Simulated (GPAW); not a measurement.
Planning a run of GPAW 26.7.0 on BeSe (F-43m). The input:

```python
import json
import numpy as np
from gpaw.mpi import world
from gpaw.response.g0w0 import G0W0

gw = G0W0('full.gpw',
    filename='gw',
    kpts=[0, 12],
    bands=(2, 6),
    ecut=60,
    nbands=34,
    integrate_gamma='WS',
    ppa=True,
    xc='rALDA',
    fxc_mode='GWG')
gw.calculate()
res = {mode: {k: v for k, v in r.items() if k != 'sigma_eskwn'}
       for mode, r in gw.all_results.items()}

if world.rank == 0:
    with open('result.json', 'w') as f:
        json.dump(res, f, default=lambda x: x.tolist())
```

The database entry behind the starting cell differs from later determinations by our own check (about 1.3 % short), so it need not match the best structure at ambient conditions.

```sh
mpirun -n 4 gpaw python run.py
```

The stored states that it reads are on a 6×6×6 mesh. The structure is cubic, space group F-43m (No. 216). The conventional cell has a = 5.070 Å, b = 5.070 Å, c = 5.070 Å, α = 90.00°, β = 90.00°, γ = 90.00°. Nearest to Be lie 4 Se at 2.20 Å. Nearest to Se lie 4 Be at 2.20 Å. Farther neighbours and most contacts between anions are not listed.

Question: Estimate wall time and host memory on 4 MPI ranks of Intel Xeon Platinum 8488C (Sapphire Rapids), shared host.

It took 31 s; on shared hardware allow 16 s to 63 s. Peak host memory was 1.1 GiB.

The screening grows as filled bands × empty bands × pairs of k points, times the square of the screening basis for the matrix.

[Paths, hosts, dates, memory and timing lines, banners, echoed tables and standing remarks are left out of the program output.]

[Logs are printed without paths, hosts, clocks, repeated set-up lines and the standing remarks that a program may print on its own settings, such as how far it seeks lower states.]

[Runs of the session that timed out or met a known fault of the program may be left out.]

[Hosts, paths, dates, database ids (printed as entryN), source tags and the programs' standing remarks are cut or masked in the printed files.]
